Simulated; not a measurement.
# V_C-Sb_C in C (Fd-3m), charge −2, part 2 of 2

Aim: the structure, spin and electronic states of V_C-Sb_C in C (Fd-3m) with charge −2. The model is a cell of 128 host atoms with 1 site emptied and Sb put on another atom's site.

Plane-wave PAW DFT, PBEsol; relaxation and single points of a defect supercell at fixed charge in a uniform background.

So far: Set-up; Geometry, PBEsol.

## Step 3: Single point on the relaxed structure

Level of this step: plane-wave PAW DFT, PBEsol; single point of a charged defect supercell on the structure relaxed with PBEsol; PAW set soft_1.

Defect states can disperse in a cell of this size, so the energy is taken again at a 2×2×2 shifted mesh, on the relaxed structure. This run also reports how far each state near the gap is spread, and the spin density at the nuclei.

The sampling is now a 2×2×2 shifted mesh.

Input file qm2_M1.point/input.yaml:

```yaml
crystal:
  checkpoint: "../qm2_M1.relax.run"
  host: checkpoint
total_charge: -2
basis:
  ecutwfc: 420
  xc_grid: 2
hamiltonian:
  xc: pbesol
  pseudopotentials: { kind: paw, paw: { folder: soft_1 }, xc_functional: pbe }
kpoints:
  mp_grid: { grid: [2, 2, 2], shift: [0.5, 0.5, 0.5] }
magnetization:
  spin_polarized: true
  initial_magnetization: 1
  spin_locking: { lock_magnetization: hard }
scf:
  occupations: { method: fermi_dirac, width: 0.01 }
  max_iter: 80
output:
  forces: true
  eigenvalues: true
  charged_corrections:
    epsilon: 5.87
    static_epsilon: 5.87
    defect_position: [0.40625, 0.53125, 0.53125]
  eigenstates: { localisation: true }
  populations: true
  efg: {}
checkpoint:
  read: "../qm2_M1.relax.run"
  write: "../qm2_M1.point.run"
  compress: false
  write_wavefunctions: false
  write_every: 100000
```

Launch:

```sh
dft run input.yaml --threads 4 --pin off --max-ram 15073MiB --backend cpu --events-out ev --progress --plain --runs-dir out
```

Numbers of over 12 decimals in the logs are rounded to 6 here.

What it wrote:

```text
[...]
crystal.checkpoint: the structure is that of <dir>, a `relax` run, at its step 11: its result, under pbesol at a charge of -2 e; 127 atoms read, 0 with a starting moment; crystal.structure_sha256 for this input is
Sb: output.efg is read without spin–orbit coupling, which moves field gradients at and beside such atoms by some per cent and up to a factor of two; PAW files take it under magnetization.noncollinear and magnetization.spin_orbit
[...]
Crystal: 127 atoms, lattice volume = 718.100 Å³
Basis set: ecut = 420 eV, 14163 PW (Γ), exchange–correlation on 144×144×144 points (8 copies of the dense FFT grid, shifted against one another)
Bands: 388, of which v1, the nominal top of the filled ones, is band 261 counted from 1 (260 counted from 0)
Symmetry: 1 space group operations
[...]
k-points: 4 of 8 (time reversal used)
[...]
Starting moments: Σ|m| = 1 μB on 127 of 127 sites; this step starts from the density that it was given
[...]
iter 1 solved again at ethr=7.50e-6 eV; its pass at ethr=3.10e-3 eV (dr2=3.91e-2 eV) is discarded
[...]
SCF iter   7: F=-37445.165479 eV  HF=-37445.165479 eV  |F-HF|=5.75e-10  |Δ(HF+E_count)|=   1.20e-8  Δρ=3.30e-7 (↑3.23e-7 ↓3.30e-7)  dr2=2.31e-9  dr2_m=8.17e-11  M=1.000 μB ∫|m|=1.000 μB  ethr=6.33e-12  ⟨swp⟩=3.0  Hψ=7302  notcnv=0
SCF 1 converged in 7 iterations: F = -37445.165479 eV  dr2 = 2.31e-9
[...]
SCF converged after 7 iterations
Stability checked in part: among states of this total moment the steps that led to this state did not find it unstable. No probe was made; neither looks for a lower state of another moment (fixed_total_moment; see scf.lower_state_search)
Magnetization: 1.0000 μB (261.0000 up, 260.0000 down)
Absolute magnetization: 1.0002 μB (∫|ρ↑−ρ↓|, with the PAW one-centre terms)
[...]
Per-site moments (μB) at R_I (Å): [(0.00297305, 0.632503), (0.00299285, 0.633114), (0.00272081, 0.632114), [... 124 left out ...]
Free energy (F): -37445.165479 eV
[...]
Internal energy: -37445.161360 eV  (E = F + TS)
E sigma→0 (E₀):  -37445.163419 eV
Entropy (-TS):   -0.004119 eV (-0.032 meV/atom)
Fermi energy:    18.072685 (↑ 18.128250, ↓ 16.566333) eV
[...]
--- Forces (eV/Å), atoms counted from 1 ---
  atom   1  C     -0.07682028     0.03894640     0.14640933
  atom   2  C     -0.02984524     0.02539395    -0.10446346
  [... 50 atoms left out ...]
  atom  53  C      0.03859316     0.17358120     0.06227291
  atom  54  Sb    -0.00407592     0.03719142    -0.04154056
  atom  55  C      0.09335648    -0.12644461    -0.11862159
  [... 5 atoms left out ...]
  atom  61  C      0.00356973     0.01306147    -0.04065855
  [... 16 atoms left out ...]
  atom  78  C     -0.13639602     0.13349635     0.15813982
  atom  79  C      0.06701152     0.05161692     0.11613584
  [... 4 atoms left out ...]
  atom  84  C      0.03863308     0.03165773    -0.03136415
  atom  85  C     -0.02778301    -0.07425415    -0.17286106
  atom  86  C     -0.01087943     0.06734059     0.07198914
  [... 5 atoms left out ...]
  atom  92  C      0.14522938    -0.12845718     0.00204764
  [... 35 atoms left out ...]
  max |Σ_I F_I| component: 6.16e-6 eV/Å
--- PAW observables at the nuclei: V_zz in 10²¹ V/m², potentials from the cell's mean, atoms counted from 1 ---
  [... 104 lines on atoms farther from the defect left out ...]
  atom  53  C  V_zz =    -3.504583   η = 0.0287   by run symmetry: allowed
            electrostatic potential = -421.170708 V   contact ρ = 859.881063 e/Å³   contact ρ_s (e/Å³): all electrons +0.075469, valence +0.075621
  atom  54  Sb V_zz =    +2.128043   η = 0.2366   by run symmetry: allowed
[...]
atom  55  C  V_zz =    -3.519641   η = 0.0551   by run symmetry: allowed
[...]
atom  61  C  V_zz =    -3.500643   η = 0.0291   by run symmetry: allowed
[...]
atom  78  C  V_zz =    -3.516215   η = 0.0598   by run symmetry: allowed
[...]
atom  79  C  V_zz =    -0.600379   η = 0.7117   by run symmetry: allowed
[...]
atom  84  C  V_zz =    -3.503423   η = 0.0274   by run symmetry: allowed
[...]
atom  85  C  V_zz =    -3.502605   η = 0.0271   by run symmetry: allowed
[...]
atom  86  C  V_zz =    -0.562185   η = 0.7128   by run symmetry: allowed
[...]
atom  92  C  V_zz =    -0.610944   η = 0.5832   by run symmetry: allowed
[...]
--- Charged-cell corrections in eV (Makov–Payne, q = -2.000 e, ε = 5.870) ---
[...]
E_corr1          = +1.582420  (monopole, q²α_M/2εL)
[...]
--- Band table (eV; the first three rows and the last of 8) ---
[...]
[... further k-points left out ...]
--- Löwdin populations: 127 sites ---
  site symbol       q [e]    m [muB]
     0      C      3.9998     0.0077
     1      C      3.9995     0.0072
  [... 50 atoms left out ...]
    52      C      4.3178     0.0061
    53     Sb     13.3499     0.0228
    54      C      4.3189     0.0063
  [... 5 atoms left out ...]
    60      C      4.3179     0.0063
  [... 16 atoms left out ...]
    77      C      4.3188     0.0063
    78      C      4.0023     0.0062
  [... 4 atoms left out ...]
    83      C      4.3180     0.0063
    84      C      4.3177     0.0061
    85      C      4.0026     0.0066
  [... 5 atoms left out ...]
    91      C      4.0030     0.0069
  [... 35 atoms left out ...]
  spilling = 0.003482 (of n_electrons = 521.000000)
```

Wall time 3.6 min (4 threads of Arm Neoverse V2, shared host); peak memory 5.6 GiB; 13 min of CPU time.

Under PBEsol at a 2×2×2 shifted mesh the largest force component on this structure is 0.27 eV/Å, so it isn't at rest in these settings.

From eigenstates.tsv, first k-point; energies on the run's zero. The participation number counts the atoms that a state is spread over, of 127; bands count from 0.

```
spin  band  energy (eV)  occupation  participation  largest share on  share
down   254       12.813        1.00           30.3              Sb54   0.08
down   255       12.998        1.00           82.3               C85   0.04
down   256       13.245        1.00          110.0               C55   0.02
down   257       13.421        1.00          122.2               C63   0.01
down   258       14.795        1.00           12.2               C53   0.18
down   259       15.116        1.00           13.2               C55   0.13
down   260       18.205        0.00          119.1               C62   0.01
down   261       18.269        0.00          122.4               C51   0.01
down   262       18.303        0.00          114.7               C34   0.02
down   263       18.338        0.00          116.8               C14   0.01
down   264       18.346        0.00          119.6               C27   0.01
  up   254       12.801        1.00           30.4              Sb54   0.08
  up   255       12.987        1.00           82.6               C85   0.04
  up   256       13.234        1.00          110.1               C55   0.02
  up   257       13.412        1.00          122.2               C63   0.01
  up   258       14.784        1.00           12.2               C53   0.18
  up   259       15.104        1.00           13.2               C55   0.13
  up   260       18.183        0.00          118.9               C62   0.01
  up   261       18.247        0.00          122.2              Sb54   0.01
  up   262       18.284        0.00          114.4               C34   0.02
  up   263       18.318        0.00          117.7               C15   0.01
  up   264       18.325        0.00          118.7               C27   0.01
```

Löwdin populations of the atoms near the centre, and their excess over far atoms of the same element, which can also hold differences between inequivalent host sites (the log counts sites from 0):

| atom | distance from the centre (Å) | electrons | excess |
| --- | --- | --- | --- |
| Sb54 | 0.01 | 13.350 | - |
| C78 | 2.06 | 4.319 | 0.319 |
| C85 | 2.06 | 4.318 | 0.318 |
| C84 | 2.07 | 4.318 | 0.318 |
| C55 | 2.07 | 4.319 | 0.319 |
| C61 | 2.07 | 4.318 | 0.318 |
| C53 | 2.08 | 4.318 | 0.318 |
| C86 | 2.69 | 4.003 | 0.002 |

The atoms' spheres hold 0.36 of the 1 μB, none over 0.01 μB.

Isotropic hyperfine couplings from the contact spin densities (Fermi contact term with core polarisation, no dipolar part), the largest:

| atom | isotope | distance from the centre (Å) | contact spin density (e/Å³) | A (MHz) |
| --- | --- | --- | --- | --- |
| Sb54 | 121Sb | 0.01 | 2.76 | 440.0 |
| C98 | 13C | 5.94 | 0.122 | 20.3 |
| C26 | 13C | 5.95 | 0.122 | 20.3 |
| C40 | 13C | 4.43 | 0.122 | 20.2 |
| C73 | 13C | 4.42 | 0.120 | 20.0 |
| C8 | 13C | 5.95 | 0.118 | 19.6 |
| C104 | 13C | 5.94 | 0.118 | 19.6 |
| C95 | 13C | 5.94 | 0.115 | 19.2 |
| C67 | 13C | 4.42 | 0.115 | 19.2 |
| C58 | 13C | 4.43 | 0.115 | 19.1 |

From the caveats of place-levels on the PBEsol run of this state at a 2×2×2 shifted mesh, each cut to its opening words:

- charge −2 (1 μB): it parts from the run at its places by a charge that spreads by about 2.1 Å along one vector (1.4 Å or more is wide), by its potential at epsilon 5.87, taken [...]
- charge −2 (1 μB): a band-filling correction moves a carrier to the host's band edge, which changes its energy by -1.111 eV
- charge −2 (1 μB): its moments are held at its close (magnetization.spin_locking), by a field of 0.056 eV a Bohr magneton, and its energy and levels are of the state that this [...]

## Step 4: Outcome

```json
{"charge": "−2", "total moment": "1.00 μB, locked in the input", "energy gained in the first finished relaxation of this state as set up": "27.83 eV, from the randomly displaced start", "largest displacement from the ideal sites": "0.76 Å", "atoms nearest to the centre": "Sb 0.01, C 2.06, C 2.06, C 2.07, C 2.07, C 2.07, C 2.08 Å", "states at the filling edge": "filled in part"}
```

In words: At charge −2 the cell relaxes by 27.83 eV from its start (a figure that depends in part on that start) in its first finished relaxation; after the last one (PBEsol) atoms stand up to 0.76 Å from the ideal sites. place-levels (PBEsol) holds charge −2 at 1 μB, and puts (−1/−2) at 4.04 eV (with band filling) above the valence top, with a gap of 4.02 eV. The energy fell by 27.831 eV from the randomly displaced start; against the sites as typed, Sb54 ends farthest off, by 0.76 Å. Against a neutral run at the same places, place-levels reads the difference in charge as wide (2.12 Å where it is widest against the cell, wide from 1.42 Å); the carrier so read can be that of either run. Under PBEsol at a 2×2×2 shifted mesh, some levels at the filling edge are filled in part, under a smearing of 0.01 eV. Under PBEsol at a 2×2×2 shifted mesh, the place-levels run that reads this state adds a band-filling term of -1.11 eV, which it does where it finds carriers beyond a band edge of the host. Under PBEsol the spin or a carrier reads as spread out; as far as it is, those hyperfine couplings shrink as the cell grows and aren't those of a centre alone. Limits: PBEsol makes the gap too small and tends to spread out bound carriers; spin–orbit coupling, which can matter with heavy atoms, is left out; force components of up to 0.27 eV/Å remain in a run at the final settings.

[Logs are printed without paths, hosts, clocks, repeated set-up lines and the standing remarks that a program may print on its own settings, such as how far it seeks lower states.]

[Hosts, paths, dates, database ids (printed as entryN), source tags and the programs' standing remarks are cut or masked in the printed files.]

[A defect's name tells the site on which it was built; relaxed atoms can leave that site.]

[For some hosts the program warned that the k-mesh of the response run may be too coarse for force constants and the static dielectric constant; such warnings are not shown here.]
